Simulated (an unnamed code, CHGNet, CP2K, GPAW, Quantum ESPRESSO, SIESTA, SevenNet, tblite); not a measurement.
# SIESTA runs on liquid Cu37Al22Si42 (at. %) at 1600 K (79 atoms)

How do the settings of SIESTA change the result for liquid Cu37Al22Si42 (at. %) at 1600 K (79 atoms)? A plane-wave run serves as the yardstick.

Method: the method is named at each step, in SIESTA 5.4.2.

In doubt: a PseudoDojo file used here is known to give poor structures and forces (steps 2, 3, 4), which bears on pressures, cells, forces and phonons.

### 1. Starting point

The cell holds 79 atoms: 29 Cu, 17 Al and 33 Si. Cell: a = 11.350 Å, b = 11.350 Å, c = 11.350 Å, α = 90.0°, β = 90.0°, γ = 90.0°. 79 atoms (29 Cu, 17 Al, 33 Si) placed at random at 4.03 g/cm³, melted at 2000 K for 10 ps at fixed volume with the MEAM Al-Si-Mg-Cu-Fe potential (Jelinek et al., Phys. Rev. B 85, 245102 (2012)). Snapshot at the end of a hold of 10 ps at 1600 K and zero pressure. Then every atom was moved at random, 0.05 Å r.m.s. a Cartesian component.

The yardstick, on the same geometry:

| Property | Result |
| --- | --- |
| method | Kohn-Sham DFT, PBE, SSSP efficiency 1.3.0 pseudopotentials, plane waves (Quantum ESPRESSO 7.5); sssp-pbe-1.3.0-efficiency, cutoffs 60/480 Ry, Γ point |
| r.m.s. force component | 0.7782 eV/Å |
| longest force | 4.997 eV/Å |
| pressure | -5.242 GPa |
| time | 5.4 min on 4 MPI ranks of Arm Neoverse V2, shared host |
| CPU time | 22 min |

### 2. PBE, DZP, shift 0.01 Ry, mesh 500 Ry

Method: Kohn-Sham DFT, PBE, PseudoDojo 0.4.1 norm-conserving pseudopotentials (converted to PSML), numerical atomic orbitals (DZP), diagonalisation.

The .psml files are PseudoDojo norm-conserving potentials that we converted to this format, checked against plane waves on the same files for H, C, O, Si, Ge and Ca alone.

File input.fdf:

```
SystemLabel cell
NumberOfAtoms 79
NumberOfSpecies 3
%block ChemicalSpeciesLabel
  1 29 Cu
  2 13 Al
  3 14 Si
%endblock ChemicalSpeciesLabel
LatticeConstant 1.0 Ang
%block LatticeVectors
  11.34996 0.00000 0.00000
  0.00000 11.34996 0.00000
  0.00000 0.00000 11.34996
%endblock LatticeVectors
PAO.BasisSize DZP
PAO.EnergyShift 0.01 Ry
XC.Functional GGA
XC.Authors PBE
MeshCutoff 500 Ry
%block kgrid_Monkhorst_Pack
  1 0 0 0.0
  0 1 0 0.0
  0 0 1 0.0
%endblock kgrid_Monkhorst_Pack
SolutionMethod diagon
OccupationFunction FD
ElectronicTemperature 580 K
SCF.Mixer.Method Pulay
SCF.Mixer.Weight 0.05
SCF.Mixer.History 8
SCF.Mix Hamiltonian
MaxSCFIterations 300
SCF.DM.Tolerance 1e-04
SCF.H.Tolerance 1.0e-3 eV
WriteForces T
Write.HirshfeldPop T
Write.VoronoiPop T
Write.DM F
Write.H F
XML.Write F
AtomicCoordinatesFormat Fractional
%block AtomicCoordinatesAndAtomicSpecies
  0.62938 0.51357 0.55085 1
  0.87475 0.70550 0.70529 1
  0.84140 0.53717 0.48250 1
  0.61393 0.01983 0.76419 1
  0.38131 0.79992 0.03104 1
  0.36367 0.37421 0.05227 1
  0.10580 0.63460 0.65568 1
  0.23983 0.73475 0.91617 1
  0.34582 0.37060 0.75641 1
  0.53821 0.85588 0.28639 1
  0.47804 0.04593 0.34137 1
  0.46362 0.35530 0.43895 1
  0.63660 0.42904 0.36344 1
  0.09592 0.13328 0.37977 1
  0.27017 0.14103 0.72925 1
  0.59113 0.00538 0.98134 1
  0.17248 0.06246 0.08003 1
  0.72291 0.11189 0.57673 1
  0.18120 0.43947 0.56141 1
  0.73931 0.02050 0.10188 1
  0.66766 0.84896 0.47082 1
  0.97872 0.90638 0.95964 1
  0.33515 0.71420 0.21393 1
  0.64374 0.54920 0.80587 1
  0.77581 0.34911 0.97998 1
  0.93874 0.74364 0.26341 1
  0.76979 0.33921 0.21659 1
  0.48012 0.82618 0.69819 1
  0.20906 0.91458 0.55388 1
  0.66299 0.74088 0.67131 2
  0.80016 0.30463 0.45128 2
  0.12737 0.38541 0.11619 2
  0.81028 0.10707 0.89312 2
  0.97561 0.41160 0.90985 2
  0.93626 0.52665 0.12902 2
  0.66739 0.76381 0.12396 2
  0.46536 0.57434 0.06787 2
  0.90914 0.26156 0.68789 2
  0.72289 0.99955 0.31850 2
  0.90391 0.17276 0.24262 2
  0.07326 0.12252 0.86449 2
  0.07511 0.09712 0.59486 2
  0.67704 0.29930 0.73765 2
  0.81658 0.49765 0.71846 2
  0.85332 0.92312 0.61399 2
  0.77850 0.75046 0.90210 2
  0.70111 0.54094 0.05369 3
  0.30352 0.90608 0.81893 3
  0.59884 0.18769 0.26561 3
  0.88666 0.78870 0.09556 3
  0.28128 0.57535 0.40893 3
  0.88283 0.04406 0.44487 3
  0.38560 0.01672 0.01270 3
  0.28782 0.21584 0.94747 3
  0.50043 0.71709 0.49282 3
  0.30752 0.10797 0.25227 3
[... 19 atom lines left out ...]
  0.49888 0.56150 0.29159 3
  0.96763 0.17928 0.05485 3
  0.52990 0.75262 0.89577 3
  0.36386 0.13113 0.54403 3
%endblock AtomicCoordinatesAndAtomicSpecies
```

Started as:

```bash
> OMP_NUM_THREADS=1 mpirun -np 2 siesta < input.fdf > output.txt
```

What it wrote:

```text
Version         : 5.4.2
reinit: System Name:
reinit: System Label: cell
initatom: Reading input for the pseudopotentials and atomic orbitals ----------
Species number:   1 Atomic number:   29 Label: Cu
Species number:   2 Atomic number:   13 Label: Al
Species number:   3 Atomic number:   14 Label: Si
Ground state valence configuration (from tables):   4s01  4p00  3d10  4f00
Ground state valence configuration (from tables):   3s02  3p01  3d00  4f00
Ground state valence configuration (from tables):   3s02  3p02  3d00  4f00
---- Processing specs for species: Cu
GGA--PBE XC_GGA_X_PBE--XC_GGA_C_PBE pb
Semicore shell(s) with  8 electrons included in the valence for Cu
---- Processing specs for species: Al
GGA--PBE XC_GGA_X_PBE--XC_GGA_C_PBE pb
---- Processing specs for species: Si
GGA--PBE XC_GGA_X_PBE--XC_GGA_C_PBE pb
Semicore shell(s): 3s 3p
Fallback to non-perturbative polarization scheme for Cu
Please see the manual if this is not desired in principle
Cu pseudopotential only contains V_ls up to l=2 -- lmxkb reset.
Al pseudopotential only contains V_ls up to l=2 -- lmxkb reset.
Si pseudopotential only contains V_ls up to l=2 -- lmxkb reset.
Using PAO.SplitTailNorm
%block ChemicalSpeciesLabel
    1   29 Cu                      # Species index, atomic number, species label
    2   13 Al                      # Species index, atomic number, species label
    3   14 Si                      # Species index, atomic number, species label
%endblock ChemicalSpeciesLabel
%block PAO.Basis                 # Define Basis set
Cu                    5                    # Species label, number of l-shells
 n=3   0   1                         # n, l, Nzeta
   2.152
   1.000
 n=4   0   2                         # n, l, Nzeta
   6.292      4.520
   1.000      1.000
 n=3   1   1                         # n, l, Nzeta
   2.384
   1.000
 n=4   1   1                         # n, l, Nzeta
   6.292
   1.000
 n=3   2   2                         # n, l, Nzeta
   4.057      2.474
[...]
Al                    2                    # Species label, number of l-shells
 n=3   0   2                         # n, l, Nzeta
[...]
n=3   1   2 P   1                   # n, l, Nzeta, Polarization, NzetaPol
[...]
Si                    2                    # Species label, number of l-shells
 n=3   0   2                         # n, l, Nzeta
[...]
n=3   1   2 P   1                   # n, l, Nzeta, Polarization, NzetaPol
   6.844      4.952
   1.000      1.000
%endblock PAO.Basis
coor:   Atomic-coordinates input format  =     Fractional
siesta: System type = bulk
initatomlists: Number of atoms, orbitals, and projectors:     79  1201  1422
siesta: ******************** Simulation parameters ****************************
Total number of electrons:   734.000000
Total ionic charge:   734.000000
 Kpoints in:            1 . Kpoints trimmed:            1
siesta: k-grid: Number of k-points = 1
siesta: k-points from Monkhorst-Pack grid
siesta: k-cutoff (effective) =     5.675 Ang
siesta: k-point supercell and displacements
siesta: k-grid:     1     0     0      0.000
siesta: k-grid:     0     1     0      0.000
siesta: k-grid:     0     0     1      0.000
                     ====================================
                        Single-point calculation
                     ====================================
outcell: Unit cell vectors (Ang):
       11.349960    0.000000    0.000000
        0.000000   11.349960    0.000000
        0.000000    0.000000   11.349960
outcell: Cell vector modules (Ang)   :   11.349960   11.349960   11.349960
outcell: Cell angles (23,13,12) (deg):     90.0000     90.0000     90.0000
outcell: Cell volume (Ang**3)        :   1462.1199
Gamma-point calculation with multiply-connected orbital pairs
Gamma-point calculation with multiply-connected orbital pairs
Folding of H and S implicitly performed
Folding of H and S implicitly performed
new_DM -- step:     1
Initializing Density Matrix...
Attempting to read DM from file... Failed...
DM filled with atomic data:
InitMesh: MESH = 160 x 160 x 160 = 4096000
InitMesh: Mesh cutoff (required, used) =   500.000   549.229 Ry
stepf: Fermi-Dirac step function
        iscf     Eharris(eV)        E_KS(eV)     FreeEng(eV)     dDmax    Ef(eV) dHmax(eV)
   scf:    1  -124601.340657  -144687.217086  -144688.072580  1.605367  1.130197176.399088
   scf:    2  -153796.487942  -152842.669454  -152843.172220  1.345056 -2.023209168.953786
   scf:    3  -154264.627620  -154184.233400  -154184.584239  1.229408 -2.625694 38.520433
   scf:    4  -154466.350949  -154356.805669  -154357.141006  0.153446 -2.876225 13.280380
   scf:    5  -154426.332203  -154397.659006  -154397.980699  0.098276 -3.004327  7.011840
[...]
scf:   23  -154415.222072  -154415.222077  -154415.533664  0.000058 -3.312606  0.001258
   scf:   24  -154415.222085  -154415.222081  -154415.533667  0.000052 -3.312794  0.000984
SCF Convergence by DM+H criterion
max |DM_out - DM_in|         :     0.0000520792
max |H_out - H_in|      (eV) :     0.0009840086
SCF cycle converged after 24 iterations
Using DM_out to compute the final energy and forces
siesta: E_KS(eV) =          -154415.2221
siesta: E_KS - E_eggbox =   -154415.2221
siesta: Atomic forces (eV/Ang):
     1   -0.554265    0.188800    1.019890
     2    0.839613    0.474722   -0.171004
     3   -0.182595    0.053662    0.048797
[...]
78    0.920459    0.086509   -0.795743
    79    0.041681    0.173609   -0.378504
----------------------------------------
   Tot    0.004782   -0.005827    0.002264
----------------------------------------
   Max    4.781813
   Res    0.814753    sqrt( Sum f_i^2 / 3N )
----------------------------------------
   Max    4.781813    constrained
Stress tensor Voigt[x,y,z,yz,xz,xy] (kbar):       62.02       72.07       40.85       -0.73        5.88        1.23
(Free)E + p*V (eV/cell)  -154468.7486
Target enthalpy (eV/cell)  -154415.5337
siesta: Program's energy decomposition (eV):
siesta: Ebs     =    -23299.811830
siesta: Eions   =    192435.038015
siesta: Ena     =     12213.059948
siesta: Ekin    =     70218.089847
siesta: Enl     =    -25612.208044
siesta: DEna    =      1317.940708
siesta: DUscf   =        87.343101
siesta: Ex      =    -19045.808523
siesta: Ec      =     -1158.601103
siesta: Exc     =    -20204.409627
siesta: Eharris =   -154415.222085
siesta: Etot    =   -154415.222081
siesta: FreeEng =   -154415.533667
siesta: Final energy (eV):
siesta:  Band Struct. =  -23299.811830
siesta:       Kinetic =   70218.089847
siesta:       Hartree =   78871.444210
siesta:         Exch. =  -19045.808523
siesta:         Corr. =   -1158.601103
siesta:   Exch.-corr. =  -20204.409627
siesta:  Ion-electron = -230390.345610
siesta:       Ion-ion =  -52910.000902
siesta:         Total = -154415.222081
siesta:         Fermi =      -3.312794
siesta: Stress tensor (static) (eV/Ang**3):
siesta:     0.038708    0.000771    0.003672
siesta:     0.000770    0.044985   -0.000453
siesta:     0.003672   -0.000453    0.025494
siesta: Cell volume =       1462.119916 Ang**3
siesta: Pressure (static):
siesta:                Solid            Molecule  Units
siesta:          -0.00039640         -0.00025961  Ry/Bohr**3
siesta:          -0.03639572         -0.02383654  eV/Ang**3
siesta:         -58.31236938        -38.19035316  kBar
    Orbital volume contribution        =          60.810519 eV
    (Free)E + p_basis*V_orbitals       =     -154354.723147 eV
    (Free)Eharris+ p_basis*V_orbitals  =     -154354.723151 eV
Hirshfeld Atomic Populations:
Atom #   charge [q] valence [e]  Species
     1     0.259923   18.740077  Cu
     2     0.346949   18.653051  Cu
     3     0.296080   18.703920  Cu
[...]
30    -0.303537    3.303537  Al
    31    -0.243952    3.243952  Al
    32    -0.039785    3.039785  Al
[...]
47    -0.189963    4.189963  Si
    48    -0.274658    4.274658  Si
    49    -0.257062    4.257062  Si
[...]
--------------------
 Total    -0.000066
Voronoi Atomic Populations:
Atom #   charge [q] valence [e]  Species
[...]
28     0.269811   18.730189  Cu
    29     0.246268   18.753732  Cu
[...]
45    -0.080948    3.080948  Al
    46    -0.021803    3.021803  Al
[...]
78    -0.185885    4.185885  Si
    79    -0.124560    4.124560  Si
--------------------
 Total    -0.000067
```

Hardware: 2 MPI ranks of Arm Neoverse V2, shared host.

Banners, paths, timers and routine set-up lines are dropped from the logs unmarked, and long logs keep their key lines alone; longer cuts are marked.

Compared with the plane-wave run:

| Item | Value |
| --- | --- |
| r.m.s. force component | 0.8147 eV/Å |
| r.m.s. difference of force components | 71.68 meV/Å |
| longest difference of force vectors | 302.4 meV/Å |
| force difference over r.m.s. force | 9.211 % |
| slope of forces against the reference's | 1.044 |
| correlation of force components | 0.997 |
| pressure | -5.831 GPa |
| pressure difference | -0.5892 GPa |

Length of the force difference by element (eV/Å):

```csv
element,atoms,mean,most
Al,17,0.10,0.18
Cu,29,0.12,0.27
Si,33,0.11,0.30
```

Local excerpt of 10 atoms (numbers count through the whole input) about Al30, whose charge lies farthest from its element's mean; x, y, z are measured from there.

```csv
atom,x,y,z,distance (Å),Hirshfeld charge (e),Fx,Fy,Fz (eV/Å)
Al30,0.00,0.00,0.00,0.00,-0.30,0.81,-0.48,-0.22
Cu28,-2.08,0.97,0.31,2.31,0.38,-0.75,1.15,0.32
Cu2,2.40,-0.40,0.39,2.47,0.35,0.84,0.47,-0.17
Cu21,0.05,1.23,-2.28,2.59,0.37,0.42,-0.17,-0.17
Cu24,-0.22,-2.18,1.53,2.67,0.39,0.54,1.58,0.04
Si55,-1.85,-0.27,-2.03,2.75,-0.22,-0.24,-0.50,-0.10
Al46,1.31,0.11,2.62,2.93,-0.10,-0.45,-0.20,-0.21
Cu1,-0.38,-2.58,-1.37,2.94,0.26,-0.55,0.19,1.02
Si78,-1.51,0.13,2.55,2.96,-0.25,0.92,0.09,-0.80
Al45,2.16,2.07,-0.65,3.06,-0.16,-0.38,-0.94,0.93
```

Forces lie 9.2 % from the reference's.

### 3. PBE, SZ, shift 0.01 Ry, mesh 500 Ry

Method: Kohn-Sham DFT, PBE, PseudoDojo 0.4.1 norm-conserving pseudopotentials (converted to PSML), numerical atomic orbitals (SZ), diagonalisation.

Changes to input.fdf since step 2:

```diff
@@ -14,3 +14,3 @@
 %endblock LatticeVectors
-PAO.BasisSize DZP
+PAO.BasisSize SZ
 PAO.EnergyShift 0.01 Ry
```

Started as:

```bash
> OMP_NUM_THREADS=1 siesta < input.fdf > output.txt
```

What it wrote:

```text
Version         : 5.4.2
reinit: System Name:
reinit: System Label: cell
initatom: Reading input for the pseudopotentials and atomic orbitals ----------
Species number:   1 Atomic number:   29 Label: Cu
Species number:   2 Atomic number:   13 Label: Al
Species number:   3 Atomic number:   14 Label: Si
Ground state valence configuration (from tables):   4s01  4p00  3d10  4f00
[... lines left out ...]
SCF Convergence by DM+H criterion
[... lines left out ...]
SCF cycle converged after 24 iterations
[... lines left out ...]
   Max    5.646241
[... lines left out ...]
   Max    5.646241    constrained
Stress tensor Voigt[x,y,z,yz,xz,xy] (kbar):      -15.01       -4.05      -48.75       -8.37        2.10       -2.98
[... lines left out ...]
siesta: FreeEng =   -154314.725866
[... lines left out ...]
siesta:         Fermi =      -2.413017
[... lines left out ...]
siesta:          22.60207787         59.16618890  kBar
[... lines left out ...]
    (Free)Eharris+ p_basis*V_orbitals  =     -154285.194198 eV
Hirshfeld Atomic Populations:
Atom #   charge [q] valence [e]  Species
     1     0.349180   18.650820  Cu
     2     0.439188   18.560812  Cu
     3     0.371564   18.628436  Cu
[...]
30    -0.360271    3.360271  Al
    31    -0.356694    3.356694  Al
    32    -0.080378    3.080378  Al
[...]
47    -0.258565    4.258565  Si
    48    -0.391934    4.391934  Si
    49    -0.353584    4.353584  Si
[...]
--------------------
 Total    -0.000018
Voronoi Atomic Populations:
Atom #   charge [q] valence [e]  Species
[...]
28     0.463509   18.536491  Cu
    29     0.440684   18.559316  Cu
[...]
45    -0.198975    3.198975  Al
    46    -0.101088    3.101088  Al
[...]
78    -0.339174    4.339174  Si
    79    -0.269253    4.269253  Si
--------------------
 Total    -0.000019
```

Compared with the plane-wave run:

| Quantity | Value |
| --- | --- |
| r.m.s. force component | 1.035 eV/Å |
| r.m.s. difference of force components | 468.7 meV/Å |
| longest difference of force vectors | 1634 meV/Å |
| force difference over r.m.s. force | 60.23 % |
| slope of forces against the reference's | 1.203 |
| correlation of force components | 0.9044 |
| pressure | 2.26 GPa |
| pressure difference | 7.502 GPa |

This is a coarse setting, run to see what it loses.

Against the first run (9.2 %), the force difference from the reference is 60 %, with 490 basis functions against 1201: the smaller basis costs accuracy.

### 4. PBE, SZP, shift 0.01 Ry, mesh 500 Ry

Method: Kohn-Sham DFT, PBE, PseudoDojo 0.4.1 norm-conserving pseudopotentials (converted to PSML), numerical atomic orbitals (SZP), diagonalisation.

Changes to input.fdf since step 3:

```diff
@@ -14,3 +14,3 @@
 %endblock LatticeVectors
-PAO.BasisSize SZ
+PAO.BasisSize SZP
 PAO.EnergyShift 0.01 Ry
```

Started as:

```bash
> OMP_NUM_THREADS=1 mpirun -np 2 siesta < input.fdf > output.txt
```

What it wrote:

```text
Version         : 5.4.2
reinit: System Name:
reinit: System Label: cell
initatom: Reading input for the pseudopotentials and atomic orbitals ----------
Species number:   1 Atomic number:   29 Label: Cu
Species number:   2 Atomic number:   13 Label: Al
Species number:   3 Atomic number:   14 Label: Si
Ground state valence configuration (from tables):   4s01  4p00  3d10  4f00
Ground state valence configuration (from tables):   3s02  3p01  3d00  4f00
Ground state valence configuration (from tables):   3s02  3p02  3d00  4f00
---- Processing specs for species: Cu
[... lines left out ...]
        iscf     Eharris(eV)        E_KS(eV)     FreeEng(eV)     dDmax    Ef(eV) dHmax(eV)
[... lines left out ...]
SCF Convergence by DM+H criterion
[... lines left out ...]
SCF cycle converged after 25 iterations
[... lines left out ...]
   Max    4.890294
[... lines left out ...]
   Max    4.890294    constrained
Stress tensor Voigt[x,y,z,yz,xz,xy] (kbar):       47.19       60.69       23.60       -0.52        5.37        1.46
[... lines left out ...]
siesta: FreeEng =   -154398.490476
[... lines left out ...]
siesta:         Fermi =      -3.332342
[... lines left out ...]
siesta:     0.003349   -0.000324    0.014732
siesta: Cell volume =       1462.119916 Ang**3
siesta: Pressure (static):
siesta:                Solid            Molecule  Units
siesta:          -0.00029793         -0.00011909  Ry/Bohr**3
siesta:          -0.02735511         -0.01093463  eV/Ang**3
siesta:         -43.82771804        -17.51921397  kBar
    Orbital volume contribution        =          49.991701 eV
    (Free)E + p_basis*V_orbitals       =     -154348.498775 eV
    (Free)Eharris+ p_basis*V_orbitals  =     -154348.498777 eV
Hirshfeld Atomic Populations:
Atom #   charge [q] valence [e]  Species
     1     0.254682   18.745318  Cu
     2     0.339483   18.660517  Cu
     3     0.296332   18.703668  Cu
[...]
30    -0.297165    3.297165  Al
    31    -0.237974    3.237974  Al
    32    -0.032061    3.032061  Al
[...]
47    -0.194448    4.194448  Si
    48    -0.273013    4.273013  Si
    49    -0.255997    4.255997  Si
[...]
--------------------
 Total    -0.000049
Voronoi Atomic Populations:
Atom #   charge [q] valence [e]  Species
[...]
28     0.256837   18.743163  Cu
    29     0.243338   18.756662  Cu
[...]
45    -0.069745    3.069745  Al
    46    -0.006907    3.006907  Al
[...]
78    -0.185063    4.185063  Si
    79    -0.121197    4.121197  Si
--------------------
 Total    -0.000050
```

Against the reference:

| Property | Result |
| --- | --- |
| r.m.s. force component | 0.8621 eV/Å |
| r.m.s. difference of force components | 198 meV/Å |
| longest difference of force vectors | 790.1 meV/Å |
| force difference over r.m.s. force | 25.44 % |
| slope of forces against the reference's | 1.081 |
| correlation of force components | 0.976 |
| pressure | -4.383 GPa |
| pressure difference | 0.8592 GPa |

This is a coarse setting, run to see what it loses.

Against the first run (9.2 %), the force difference from the reference is 25 %, with 827 basis functions against 1201: the smaller basis costs accuracy.

[end of part 1 of 2]

[Also dropped from logs without a mark: logging warnings of Python, and SIESTA's first energy breakdown and zero terms.]

[Logs are printed without paths, hosts, clocks, repeated set-up lines and the standing remarks that a program may print on its own settings, such as how far it seeks lower states.]

[Hosts, paths, dates, database ids (printed as entryN), source tags and the programs' standing remarks are cut or masked in the printed files.]
